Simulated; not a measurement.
Records of electronic-structure calculations. Some values are withheld and marked by numbers in brackets.

```json
{"subject": "Angle-resolved view of the (100) face of bcc Ta (10-atom slab)", "lattice_ang": [[3.3026, 0.0, 0.0], [0.0, 3.3026, 0.0], [0.0, 0.0, 27.8615]], "atoms": [["Ta", 0.0, 0.0, 0.7582], ["Ta", 0.5, 0.5, 0.7072], ["Ta", 0.0, 0.0, 0.6488], ["Ta", 0.5, 0.5, 0.5889], ["Ta", 0.0, 0.0, 0.5296], ["Ta", 0.5, 0.5, 0.4704], ["Ta", 0.0, 0.0, 0.4111], ["Ta", 0.5, 0.5, 0.3512], ["Ta", 0.0, 0.0, 0.2928], ["Ta", 0.5, 0.5, 0.2418]], "method": "DFT, PBEsol, plane-wave PAW, default files, scalar-relativistic", "program": "unnamed code", "settings_of_one_run": "cutoff 420 eV, 12×12×1 k-mesh, Fermi-Dirac occupations, smearing width 0.05 eV, photon energies (21.2, 100, 900, 1486.7, 5950) eV, gaussian fwhm 0.2 eV, lorentzian fwhm at zero 0.05 eV, lorentzian slope 0.03 eV per eV, sample temperature 300 K, light linear, analyser angle 54.7 deg from the beam (unpolarised) or the polarisation (linear), emission gaussian fwhm 0.5 eV, DOS method Gaussian, spectral half width 0.08 eV, supercell matrix ([1, 0, 0], [0, 1, 0], [0, 0, 1]), primitive lattice ([3.30256, 0.0, 0.0], [0.0, 3.30256, 0.0], [0.0, 0.0, 27.86152]) Å, paw", "cost": "2 runs, 3 min in all on 4 threads of AMD EPYC (Zen 3), shared host (the runs of this entry)", "notes": "The program’s warnings: gradients without spin orbit and xc potential rough in thin density. Spin–orbit coupling is left out, which matters for the heavy atoms here.", "results": {"work_function": "[1]", "states_held_at_the_top": "0.00 eV at Γ (49 % on each face); 0.01 eV at Γ (49 % on each face); 0.45 eV at Γ (38 % on each face); 0.75 eV at Γ (40 % on each face)", "ta_5d_centre_of_the_filled_part_above_minus_10_ev_from_the_plotted_curve_middle": "-1.77 eV", "ta_5d_centre_of_the_filled_part_above_minus_10_ev_from_the_plotted_curve_layer_1": "-1.80 eV", "ta_5d_centre_of_the_filled_part_above_minus_10_ev_from_the_plotted_curve_layer_3": "-1.97 eV"}}
```

**Question.** What are the withheld values?

[1] work function (Ta): 3.87 eV. The Fermi level of the (100) face of bcc Ta (10-atom slab) lies 3.87 eV below the vacuum.

[Logs are printed without paths, hosts, clocks, repeated set-up lines and the standing remarks that a program may print on its own settings, such as how far it seeks lower states.]

[Hosts, paths, dates, database ids (printed as entryN), source tags and the programs' standing remarks are cut or masked in the printed files.]

[Maps of the electrostatic potential energy from the program leave out the sawtooth potential of an applied field or a dipole correction, so their vacuum need not be flat; work functions include it.]
